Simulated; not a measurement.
# BP (F-43m): S_P-In_B, q = 0

Wanted: the geometry of S_P-In_B at charge 0 in BP (F-43m), and the states that it brings. We take a cell of 54 host atoms with 1 P and 1 B taken out and 1 S and 1 In put in.

Main program and level: unnamed code; plane-wave PAW DFT, r2SCAN; relaxation and single points of a defect supercell.

## 1. The structure

The cell holds 54 atoms: 26 B, 26 P, 1 S and 1 In. Cell: a = 9.623 Å, b = 9.623 Å, c = 9.623 Å, α = 60.0°, β = 60.0°, γ = 60.0°. It derives from BP (space group F-43m). Nearest the centre at fractional (0.292, 0.625, 0.625): In35 at 0.98 Å, S10 at 0.98 Å, P16 at 2.47 Å, P12 at 2.47 Å, P28 at 2.47 Å, B17 at 2.47 Å, B33 at 2.47 Å, B29 at 2.47 Å.

Coordinates:

```xyz
54
Lattice="0.0000 6.8046 6.8046 6.8046 0.0000 6.8046 6.8046 6.8046 0.0000" Properties=species:S:1:pos:R:3 pbc="T T T"
B     0.0000    0.0000    0.0000
P     3.4023    3.4023    3.4023
B     2.2682    2.2682    0.0000
P     5.6705    5.6705    3.4023
B     4.5364    4.5364    0.0000
P     7.9386    7.9386    3.4023
B     2.2682    0.0000    2.2682
P     5.6705    3.4023    5.6705
B     4.5364    2.2682    2.2682
S     7.9386    5.6705    5.6705
B     6.8046    4.5364    2.2682
P    10.2068    7.9386    5.6705
B     4.5364    0.0000    4.5364
P     7.9386    3.4023    7.9386
B     6.8046    2.2682    4.5364
P    10.2068    5.6705    7.9386
B     9.0727    4.5364    4.5364
P    12.4750    7.9386    7.9386
B     0.0000    2.2682    2.2682
P     3.4023    5.6705    5.6705
B     2.2682    4.5364    2.2682
P     5.6705    7.9386    5.6705
B     4.5364    6.8046    2.2682
P     7.9386   10.2068    5.6705
B     2.2682    2.2682    4.5364
P     5.6705    5.6705    7.9386
B     4.5364    4.5364    4.5364
P     7.9386    7.9386    7.9386
B     6.8046    6.8046    4.5364
P    10.2068   10.2068    7.9386
B     4.5364    2.2682    6.8046
P     7.9386    5.6705   10.2068
B     6.8046    4.5364    6.8046
P    10.2068    7.9386   10.2068
In    9.0727    6.8046    6.8046
P    12.4750   10.2068   10.2068
B     0.0000    4.5364    4.5364
P     3.4023    7.9386    7.9386
B     2.2682    6.8046    4.5364
P     5.6705   10.2068    7.9386
B     4.5364    9.0727    4.5364
P     7.9386   12.4750    7.9386
B     2.2682    4.5364    6.8046
P     5.6705    7.9386   10.2068
B     4.5364    6.8046    6.8046
P     7.9386   10.2068   10.2068
B     6.8046    9.0727    6.8046
P    10.2068   12.4750   10.2068
B     4.5364    4.5364    9.0727
P     7.9386    7.9386   12.4750
B     6.8046    6.8046    9.0727
P    10.2068   10.2068   12.4750
B     9.0727    9.0727    9.0727
P    12.4750   12.4750   12.4750
```

Known beforehand: the electronic dielectric constant, 9.31, and the static one, 9.42, computed on the host (DFPT, PBEsol, on the r2SCAN cell), and a cell off the functional's own equilibrium shifts the ionic part.

The cell's shortest repeat is 9.6 Å.

The total moment is held at 1 μB.

## 2. Geometry, r2SCAN

Each atom starts 0.05 Å or so off its site in a random direction: a symmetric start keeps its symmetry, and would miss off-centre moves and Jahn–Teller distortions. Forces are taken on a 2×2×2 shifted mesh. The electron count is odd, so at least one spin is unpaired; this run locks the moment at 1 μB.

The input, q0_M1.relax/input.yaml:

```yaml
crystal:
  lattice:
    - [0.0, 2.26818541, 2.26818541]
    - [2.26818541, 0.0, 2.26818541]
    - [2.26818541, 2.26818541, 0.0]
  atoms:
    - { symbol: B, position: [0.0, 0.0, 0.0] }
    - { symbol: P, position: [0.75, 0.75, 0.75] }
  supercell: [3, 3, 3]
  defects:
    - { substitution: { at: 9, symbol: S } }
    - { substitution: { at: 34, symbol: In } }
basis:
  ecutwfc: 500
  xc_grid: 2
hamiltonian:
  xc: r2scan
  pseudopotentials: { kind: paw, paw: { folder: soft_1 } }
kpoints:
  mp_grid: { grid: [2, 2, 2], shift: [0.5, 0.5, 0.5] }
magnetization:
  spin_polarized: true
  initial_magnetization: 1
  spin_locking: { lock_magnetization: hard }
scf:
  occupations: { method: fixed }
  max_iter: 60
output:
  forces: true
  charged_corrections:
    epsilon: 9.31
    static_epsilon: 9.42
    defect_position: [0.291667, 0.625, 0.625]
relax:
  f_tol: 0.02
  max_steps: 80
  random_displacement: { amplitude: 0.05, seed: 2423 }
checkpoint:
  write: "../q0_M1.relax.run"
  compress: false
  write_wavefunctions: true
  write_every: 100000
```

Launch:

```sh
dft run input.yaml --threads 4 --pin off --max-ram 7536MiB --backend cpu --events-out ev --progress --plain --runs-dir out
```

Numbers of over 12 decimals in the logs are rounded to 6 here.

Log:

```text
[... repeated set-up lines and file paths are left out, and long positions are rounded to six places ...]
Warning: This run holds its total moment fixed (magnetization.spin_locking.lock_magnetization: hard) and mixes its density by anderson or broyden (scf.mixing.algorithm, typed or taken by auto). [...]
Engine: dft, aarch64-unknown-linux-gnu
Pseudopotentials: kind: paw
Pseudopotential: B, paw, valence charge 3, recommended cutoff 500 eV (meta_gga), soft_1/B.paw
Pseudopotential: P, paw, valence charge 5, recommended cutoff 500 eV (meta_gga), soft_1/P.paw
Pseudopotential: S, paw, valence charge 6, recommended cutoff 500 eV (meta_gga), soft_1/S.paw
Pseudopotential: In, paw, valence charge 13, recommended cutoff 500 eV (meta_gga), soft_1/In.paw
Functional definition: r2SCAN
  parameter k0 = 0.174
  parameter k1 = 0.065
  parameter a1 = 4.9479
  exchange = r2scan_x(k0 = k0, k1 = k1, a1 = a1)
  correlation = r2scan_c
Crystal: 54 atoms, lattice volume = 630.129 Å³
Basis set: ecut = 500 eV, 16049 PW (Γ), exchange–correlation on 144×144×144 points (8 copies of the dense FFT grid, shifted against one another)
Bands: 168, of which v1, the nominal top of the filled ones, is band 114 counted from 1 (113 counted from 0)
Symmetry: 1 space group operations
k-points: 4 of 8 (time reversal used)
Non-local potential: B, projectors of the file, l = 0: 2, l = 1: 2, l = 2: 1
Non-local potential: P, projectors of the file, l = 0: 2, l = 1: 2, l = 2: 1
Non-local potential: S, projectors of the file, l = 0: 2, l = 1: 2, l = 2: 1
Non-local potential: In, projectors of the file, l = 0: 2, l = 1: 2, l = 2: 2, l = 3: 1
PAW form: soft (Blöchl's): semilocal exchange-correlation on the pseudo side does not see the compensation charge
PAW frozen core: B, regenerated for the run's functional (the file was generated under x = pbe(κ = 0.804, μ = 0.219515), c = pbe(β = 0.066725))
PAW frozen core: P, regenerated for the run's functional (the file was generated under x = pbe(κ = 0.804, μ = 0.219515), c = pbe(β = 0.066725))
PAW frozen core: S, regenerated for the run's functional (the file was generated under x = pbe(κ = 0.804, μ = 0.219515), c = pbe(β = 0.066725))
PAW frozen core: In, regenerated for the run's functional (the file was generated under x = pbe(κ = 0.804, μ = 0.219515), c = pbe(β = 0.066725))
PAW one-centre angular grid: B, 302 points (default); XC on 223 of its mesh's 2233 points in the sphere
PAW one-centre angular grid: P, 302 points (default); XC on 160 Gauss nodes
PAW one-centre angular grid: S, 302 points (default); XC on 160 Gauss nodes
PAW one-centre angular grid: In, 590 points (default); XC on 160 Gauss nodes
Initial density: superposition of atomic densities (chi_scale 0.1, normalization cell, long waves kept (reshape's long-wave potential 0.09 eV rms))
Starting moments: Σ|m| = 1 μB on 54 of 54 sites
Initial wavefunctions: pseudopotential atomic-orbital guess
Functional: x = r2scan, c = r2scan; τ floored in thin density (d = 2e-4 eV/Å³)
SCF iter   1: F=—  HF=-30347.674458 eV  |F-HF|=—  |Δ(HF+E_count)|=         —  Δρ=4.28e-2 (↑4.24e-2 ↓4.28e-2)  dr2=5.53e1  dr2_τ=1.41e0  dr2_m=1.82e-3  M=1.000 μB ∫|m|=1.000 μB  β_m=1.20  ethr=3.10e-3  ⟨swp⟩=6.6  Hψ=5177  notcnv=0  defer=400
preconditioner: auto → Resta (q_TF=auto, 2.301 Å⁻¹)  ε∞=4.4  [insulator: Δε(μ)=0.001 eV  Ē_g=12.108 eV  n_scr=136 (ndim 8)  ℏωp=22.3 eV  f_vac=0.000  ε∞_Penn≈4.4]
spin=Collinear: Resta preconditioning applied to the charge; magnetization (m = ρ↑ − ρ↓) channel mixes plain (no charge-response kernel on spin).
SCF iter   2: F=—  HF=-30340.400288 eV  |F-HF|=—  |Δ(HF+E_count)|=    7.27e0  Δρ=2.95e-2 (↑2.94e-2 ↓2.95e-2)  dr2=2.40e1  dr2_τ=4.99e-2  dr2_m=2.99e-4  M=1.000 μB ∫|m|=1.006 μB  β_m=1.20  ethr=3.10e-3  ⟨swp⟩=3.1  Hψ=2207  notcnv=0  defer=400  κ⁻¹=1.0e0(r=1)
SCF iter   3: F=—  HF=-30336.802089 eV  |F-HF|=—  |Δ(HF+E_count)|=    3.60e0  Δρ=1.09e-2 (↑1.09e-2 ↓1.09e-2)  dr2=2.78e0  dr2_τ=1.06e-2  dr2_m=5.15e-4  M=1.000 μB ∫|m|=1.028 μB  β_m=1.20  ethr=3.10e-3  ⟨swp⟩=5.5  Hψ=2073  notcnv=0  defer=413  κ⁻¹=5.6e-2(r=2)
SCF iter   4: F=—  HF=-30336.704098 eV  |F-HF|=—  |Δ(HF+E_count)|=   9.80e-2  Δρ=5.62e-3 (↑5.60e-3 ↓5.62e-3)  dr2=9.05e-1  dr2_τ=2.59e-3  dr2_m=3.59e-5  M=1.000 μB ∫|m|=1.030 μB  β_m=1.20  ethr=1.22e-3  ⟨swp⟩=3.0  Hψ=1779  notcnv=0  defer=417  κ⁻¹=7.0e-3(r=3)
SCF iter   5: F=—  HF=-30336.680268 eV  |F-HF|=—  |Δ(HF+E_count)|=   2.38e-2  Δρ=1.69e-3 (↑1.69e-3 ↓1.61e-3)  dr2=1.33e-1  dr2_τ=1.56e-3  dr2_m=4.18e-4  M=1.000 μB ∫|m|=1.029 μB  β_m=1.20  ethr=3.98e-4  ⟨swp⟩=4.5  Hψ=1963  notcnv=0  defer=420  κ⁻¹=3.4e-4(r=4)
SCF iter   6: F=—  HF=-30336.654702 eV  |F-HF|=—  |Δ(HF+E_count)|=   2.56e-2  Δρ=9.60e-4 (↑9.60e-4 ↓9.58e-4)  dr2=1.83e-2  dr2_τ=2.02e-4  dr2_m=1.80e-5  M=1.000 μB ∫|m|=1.027 μB  β_m=1.20  ethr=5.87e-5  ⟨swp⟩=4.8  Hψ=2007  notcnv=0  defer=420  κ⁻¹=1.6e-4(r=5)
SCF iter   7: F=—  HF=-30336.659912 eV  |F-HF|=—  |Δ(HF+E_count)|=   5.21e-3  Δρ=4.09e-4 (↑4.09e-4 ↓4.00e-4)  dr2=3.54e-3  dr2_τ=9.24e-5  dr2_m=1.73e-5  M=1.000 μB ∫|m|=1.025 μB  β_m=1.20  ethr=8.05e-6  ⟨swp⟩=3.4  Hψ=1931  notcnv=0  defer=420  κ⁻¹=3.6e-5(r=6)
SCF iter   8: F=—  HF=-30336.659447 eV  |F-HF|=—  |Δ(HF+E_count)|=   4.65e-4  Δρ=2.66e-4 (↑2.66e-4 ↓2.62e-4)  dr2=9.89e-4  dr2_τ=1.95e-5  dr2_m=2.99e-6  M=1.000 μB ∫|m|=1.026 μB  β_m=1.20  ethr=1.56e-6  ⟨swp⟩=2.8  Hψ=2387  notcnv=0  defer=420  κ⁻¹=6.5e-6(r=7)
SCF iter   9: F=—  HF=-30336.659946 eV  |F-HF|=—  |Δ(HF+E_count)|=   4.99e-4  Δρ=4.98e-5 (↑4.33e-5 ↓4.98e-5)  dr2=5.48e-5  dr2_τ=6.80e-7  dr2_m=1.37e-6  M=1.000 μB ∫|m|=1.027 μB  β_m=1.20  ethr=4.36e-7  ⟨swp⟩=2.0  Hψ=1893  notcnv=0  defer=420  κ⁻¹=6.5e-7(r=8)
SCF iter  10: F=—  HF=-30336.659957 eV  |F-HF|=—  |Δ(HF+E_count)|=   1.09e-5  Δρ=1.97e-5 (↑1.97e-5 ↓1.85e-5)  dr2=6.17e-6  dr2_τ=2.74e-7  dr2_m=2.53e-7  M=1.000 μB ∫|m|=1.027 μB  β_m=1.20  ethr=4.41e-9  ⟨swp⟩=6.5  Hψ=4639  notcnv=0  κ⁻¹=3.0e-7(r=8)
SCF iter  11: F=-30336.659955 eV  HF=-30336.659956 eV  |F-HF|=9.63e-7  |Δ(HF+E_count)|=   6.80e-7  Δρ=8.80e-6 (↑8.39e-6 ↓8.80e-6)  dr2=1.10e-6  dr2_τ=7.93e-8  dr2_m=2.08e-8  M=1.000 μB ∫|m|=1.026 μB  ethr=2.72e-9  ⟨swp⟩=5.0  Hψ=4068  notcnv=0
SCF 1 converged in 11 iterations: F = -30336.659955 eV  dr2 = 1.10e-6
  greatest PAW one-centre occupation: 0.977 electrons in one spin orbital (limit 2), on the In atom at site 34 (counted from 0), in its partial waves of l = 2
relax step   1: F+E_penalty+E_count = -30336.65995521 eV  Δ(F+E_penalty+E_count) = +0.000e0 eV  max|allowed force component| = 9.425e0 eV/Å  Δτ_max = 0.0000 Å  (11 SCF iters, dr2 threshold 1.00e-5 eV, accepted)
[... the SCF cycles and remarks between the steps are left out from here to the last step ...]
relax step   2: F+E_penalty+E_count = -30344.17856420 eV  Δ(F+E_penalty+E_count) = -7.519e0 eV  max|allowed force component| = 3.508e0 eV/Å  Δτ_max = 0.1949 Å  (8 SCF iters, dr2 threshold 1.00e-4 eV, accepted)
relax step   3: F+E_penalty+E_count = -30346.17764026 eV  Δ(F+E_penalty+E_count) = -1.999e0 eV  max|allowed force component| = 2.542e-1 eV/Å  Δτ_max = 0.1853 Å  (8 SCF iters, dr2 threshold 1.00e-4 eV, accepted)
relax step   4: F+E_penalty+E_count = -30346.20767056 eV  Δ(F+E_penalty+E_count) = -3.003e-2 eV  max|allowed force component| = 2.603e-2 eV/Å  Δτ_max = 0.0243 Å  (8 SCF iters, dr2 threshold 4.04e-6 eV, accepted)
SCF iter   1: F=—  HF=-30346.207618 eV  |F-HF|=—  |Δ(HF+E_count)|=         —  Δρ=1.02e-4 (↑9.95e-5 ↓1.02e-4)  dr2=2.18e-4  dr2_τ=1.71e-4  dr2_m=4.41e-7  M=1.000 μB ∫|m|=1.027 μB  β_m=1.20  ethr=1.17e-6  ⟨swp⟩=5.1  Hψ=3285  notcnv=0  defer=419
SCF iter   2: F=—  HF=-30346.208274 eV  |F-HF|=—  |Δ(HF+E_count)|=   6.56e-4  Δρ=7.20e-5 (↑7.20e-5 ↓7.14e-5)  dr2=8.82e-5  dr2_τ=2.65e-7  dr2_m=2.46e-8  M=1.000 μB ∫|m|=1.026 μB  β_m=1.20  ethr=9.62e-8  ⟨swp⟩=2.0  Hψ=2316  notcnv=0  defer=419  κ⁻¹=1.0e0(r=1)
SCF iter   3: F=—  HF=-30346.208057 eV  |F-HF|=—  |Δ(HF+E_count)|=   2.17e-4  Δρ=4.67e-5 (↑4.66e-5 ↓4.67e-5)  dr2=3.48e-5  dr2_τ=1.21e-7  dr2_m=1.41e-9  M=1.000 μB ∫|m|=1.026 μB  β_m=1.20  ethr=3.88e-8  ⟨swp⟩=1.2  Hψ=972  notcnv=0  defer=419  κ⁻¹=5.4e-2(r=2)
SCF iter   4: F=—  HF=-30346.208058 eV  |F-HF|=—  |Δ(HF+E_count)|=   9.68e-7  Δρ=1.05e-5 (↑1.04e-5 ↓1.05e-5)  dr2=3.08e-6  dr2_τ=6.30e-9  dr2_m=4.05e-9  M=1.000 μB ∫|m|=1.026 μB  β_m=1.20  ethr=1.53e-8  ⟨swp⟩=2.0  Hψ=1856  notcnv=0  defer=419  κ⁻¹=1.2e-3(r=3)
SCF iter   5: F=—  HF=-30346.208058 eV  |F-HF|=—  |Δ(HF+E_count)|=   3.58e-8  Δρ=6.29e-6 (↑6.29e-6 ↓6.24e-6)  dr2=6.32e-7  dr2_τ=4.17e-9  dr2_m=1.62e-9  M=1.000 μB ∫|m|=1.026 μB  β_m=1.20  ethr=1.36e-9  ⟨swp⟩=2.0  Hψ=1867  notcnv=0  defer=419  κ⁻¹=7.5e-4(r=4)
SCF iter   6: F=—  HF=-30346.208058 eV  |F-HF|=—  |Δ(HF+E_count)|=   1.81e-7  Δρ=1.63e-6 (↑1.63e-6 ↓1.58e-6)  dr2=5.55e-8  dr2_τ=3.14e-10  dr2_m=4.55e-10  M=1.000 μB ∫|m|=1.026 μB  β_m=1.20  ethr=4.41e-11  ⟨swp⟩=3.0  Hψ=4884  notcnv=0  κ⁻¹=9.0e-5(r=5)
SCF iter   7: F=-30346.208058 eV  HF=-30346.208058 eV  |F-HF|=4.74e-9  |Δ(HF+E_count)|=   1.66e-8  Δρ=8.17e-7 (↑7.95e-7 ↓8.17e-7)  dr2=1.26e-8  dr2_τ=8.75e-11  dr2_m=1.29e-10  M=1.000 μB ∫|m|=1.026 μB  ethr=2.45e-11  ⟨swp⟩=3.4  Hψ=3195  notcnv=0
SCF 5 converged in 7 iterations: F = -30346.208058 eV  dr2 = 1.26e-8
relax step   5: F+E_penalty+E_count = -30346.20805841 eV  Δ(F+E_penalty+E_count) = -3.878e-4 eV  max|allowed force component| = 7.744e-3 eV/Å  Δτ_max = 0.0060 Å  (7 SCF iters, accepted)
NSCF: frozen V_eff on 4 k-points
the band table was solved once a step of the walk had ended and its energy, with any forces and stress, was formed, with the checks that follow a solve (8191 applications of the Hamiltonian). They found nothing against the state; [...]
iter 1 solved again at ethr=5.51e-12 eV; its pass at ethr=3.10e-3 eV (dr2=1.25e-8 eV) is discarded
SCF iter   1: F=—  HF=-30346.208058 eV  |F-HF|=—  |Δ(HF+E_count)|=         —  Δρ=8.15e-7 (↑7.93e-7 ↓8.15e-7)  dr2=1.25e-8  dr2_τ=8.70e-11  dr2_m=1.28e-10  M=1.000 μB ∫|m|=1.026 μB  β_m=1.20  ethr=5.51e-12  ⟨swp⟩=1.0  Hψ=3760  notcnv=0
SCF iter   2: F=-30346.208058 eV  HF=-30346.208058 eV  |F-HF|=3.70e-9  |Δ(HF+E_count)|=   2.42e-9  Δρ=6.01e-7 (↑6.00e-7 ↓6.01e-7)  dr2=7.00e-9  dr2_τ=3.79e-11  dr2_m=8.23e-12  M=1.000 μB ∫|m|=1.026 μB  ethr=5.51e-12  ⟨swp⟩=2.5  Hψ=2288  notcnv=0
SCF 6 converged in 2 iterations: F = -30346.208058 eV  dr2 = 7.00e-9
NSCF: frozen V_eff on 4 k-points
the band table was solved once a step of the walk had ended and its energy, with any forces and stress, was formed, with the checks that follow a solve (4994 applications of the Hamiltonian). They found nothing against the state; [...]
SCF converged after 2 iterations
Stability not checked: this state was not tested for a lower state beside it, because the mixer in use, unlike msr1, does not test its closes by its own steps (another_mixer; see scf.mixing.algorithm and scf.lower_state_search)
Magnetization: 1.0000 μB (114.0000 up, 113.0000 down)
Absolute magnetization: 1.0276 μB (∫|ρ↑−ρ↓|, with the PAW one-centre terms)
Spin contamination: 0.0007 ħ² per cell (⟨S²⟩ above its minimum at these occupations)
Per-site moments (μB) at R_I (Å): [(0.00455517, 0.808054), (0.00305855, 0.787787), (0.00767595, 0.807906), [... 51 left out ...]
Free energy (F): -30346.208058 eV
Harris-Foulkes:  -30346.208058 eV  (|F-HF|=3.70e-9)
Internal energy: -30346.208058 eV  (E = F + TS)
E sigma→0 (E₀):  -30346.208058 eV
Fermi energy:    11.207164 (↑ 11.207164, ↓ 9.739591) eV
--- Per-component energies (eV) ---
  E_band       = 537.863087
  E_kinetic    = 3499.514608
  E_local      = -2995.087276  (includes V_loc(G=0)·N_el)
  E_nonlocal   = 1375.876027
  E_hartree    = 1059.688762
  E_xc         = -2868.391074
  E_vxc        = -3037.051832  (∫ρ·V_xc dr)
  E_paw        = -21640.323199  (= ΣΔE_a)
  E_vpaw       = -565.068650  (= ΣTr[D̂ρ^β])
  E_aug_tail   = -0.000062  (compensation charges beyond the density's cutoff)
  E_vtau       = 140.302738  (kinetic-family band-sum trace: ∫τ·v_τ [+ j·A + Jᵃ·Aᵃ] dr)
  E_ewald      = -8775.500231
  E_core_change = -1.985613  (= ΣΔE_core)
  E_smearing   = -0.000000  (= −TS)
  E_closure    = 0.000000  (closes the sum)
  Σ components = -30346.208058   (vs F -30346.208058, Δ=0.00e0)
--- Forces (eV/Å), atoms counted from 1 ---
  atom   1  B     -0.00063822     0.00046473     0.00035654
  atom   2  P     -0.00115941     0.00001075    -0.00016628
  [... 2 atoms left out ...]
  atom   5  B     -0.00109577     0.00258167     0.00025690
  [... 4 atoms left out ...]
  atom  10  S      0.00698932     0.00688995     0.00687810
  [... 1 atom left out ...]
  atom  12  P      0.00189478     0.00195814    -0.00748690
  atom  13  B     -0.00089490     0.00015839     0.00286289
  [... 2 atoms left out ...]
  atom  16  P      0.00203245    -0.00716316     0.00163553
  atom  17  B     -0.00327461     0.00315431     0.00321139
  [... 10 atoms left out ...]
  atom  28  P     -0.00781417     0.00190588     0.00217466
  atom  29  B      0.00337702    -0.00364612     0.00345962
  [... 3 atoms left out ...]
  atom  33  B      0.00309166     0.00347745    -0.00298117
  [... 1 atom left out ...]
  atom  35  In    -0.00756029    -0.00741001    -0.00706435
  [... 19 atoms left out ...]
  max |Σ_I F_I| component: 3.96e-3 eV/Å
--- Band table (eV; the first three rows and the last of 8) ---
  k-point 0 ↑: bands = ["-7.5962", "-6.4634", "-5.8650", "-5.8649", [... 160 left out ...] "16.1068", "16.1326", "16.1327", "17.0183"]
  k-point 1 ↑: bands = ["-7.5689", "-6.2395", "-5.9806", "-5.8698", [... 160 left out ...] "16.0235", "16.0362", "16.0752", "16.2031"]
  [... further k-points left out ...]
--- Relaxed structure (5 steps of the walk, 5 accepted, 0 SCFs on fresh bases) ---
  F+E_penalty+E_count = -30346.20805841 eV   max|allowed force component| = 7.744e-3 eV/Å
  atoms:
    - { symbol: B, position: [-0.001353, 0.000674, 0.001150] }
    - { symbol: P, position: [0.250147, 0.249134, 0.249607] }
    [... 2 atoms left out ...]
    - { symbol: B, position: [-0.006837, 0.006082, 0.667816] }
    [... 4 atoms left out ...]
    - { symbol: S, position: [0.235392, 0.569856, 0.570337] }
    [... 1 atom left out ...]
    - { symbol: P, position: [0.234118, 0.568582, 0.960124] }
    - { symbol: B, position: [-0.006833, 0.667334, 0.006560] }
    [... 2 atoms left out ...]
    - { symbol: P, position: [0.234114, 0.959650, 0.569057] }
    - { symbol: B, position: [-0.009138, 0.668471, 0.668950] }
    [... 10 atoms left out ...]
    - { symbol: P, position: [0.625169, 0.568585, 0.569066] }
    - { symbol: B, position: [0.334009, 0.325322, 0.668957] }
    [... 3 atoms left out ...]
    - { symbol: B, position: [0.334006, 0.668475, 0.325807] }
    [... 1 atom left out ...]
    - { symbol: In, position: [0.334303, 0.668785, 0.669260] }
    [... 19 atoms left out ...]
```

It took 6.3 min on 4 threads of Arm Neoverse V1, shared host; peak memory 3.7 GiB; 25 min of CPU time.

The steps of the relaxation:

| step | energy less that of the first step (eV) | largest force component (eV/Å) |
| --- | --- | --- |
| 1 | 0.0000 | 9.4253 |
| 2 | -7.5186 | 3.5079 |
| 3 | -9.5177 | 0.2542 |
| 4 | -9.5477 | 0.0260 |
| 5 | -9.5481 | 0.0077 |

The atoms that moved most (Å, from the sites as typed, ahead of the random displacement, the mean shift of all atoms taken out):

| atom | dx | dy | dz | length |
| --- | --- | --- | --- | --- |
| P16 | 0.188 | -0.204 | 0.188 | 0.336 |
| P12 | 0.188 | 0.188 | -0.204 | 0.336 |
| P28 | -0.204 | 0.188 | 0.188 | 0.336 |
| S10 | -0.187 | -0.187 | -0.187 | 0.324 |
| B29 | -0.046 | 0.021 | -0.046 | 0.068 |
| B17 | 0.021 | -0.046 | -0.046 | 0.068 |
| B33 | -0.046 | -0.046 | 0.021 | 0.068 |
| B21 | -0.001 | -0.038 | 0.042 | 0.057 |

The largest force component ends at 0.0077 eV/Å, within the tolerance of 0.02 eV/Å. The energy fell by 9.55 eV, counted from the randomly displaced start.

Neighbours of the ideal centre at the end:

| atom | distance (Å) |
| --- | --- |
| In35 | 1.027 |
| S10 | 1.305 |
| B33 | 2.534 |
| B29 | 2.537 |
| B17 | 2.545 |
| P28 | 2.776 |
| P16 | 2.784 |
| P12 | 2.787 |

(Part 1 of 2 ends here.)

[Logs are printed without paths, hosts, clocks, repeated set-up lines and the standing remarks that a program may print on its own settings, such as how far it seeks lower states.]

[Hosts, paths, dates, database ids (printed as entryN), source tags and the programs' standing remarks are cut or masked in the printed files.]

[A defect's name tells the site on which it was built; relaxed atoms can leave that site.]

[For some hosts the program warned that the k-mesh of the response run may be too coarse for force constants and the static dielectric constant; such warnings are not shown here.]
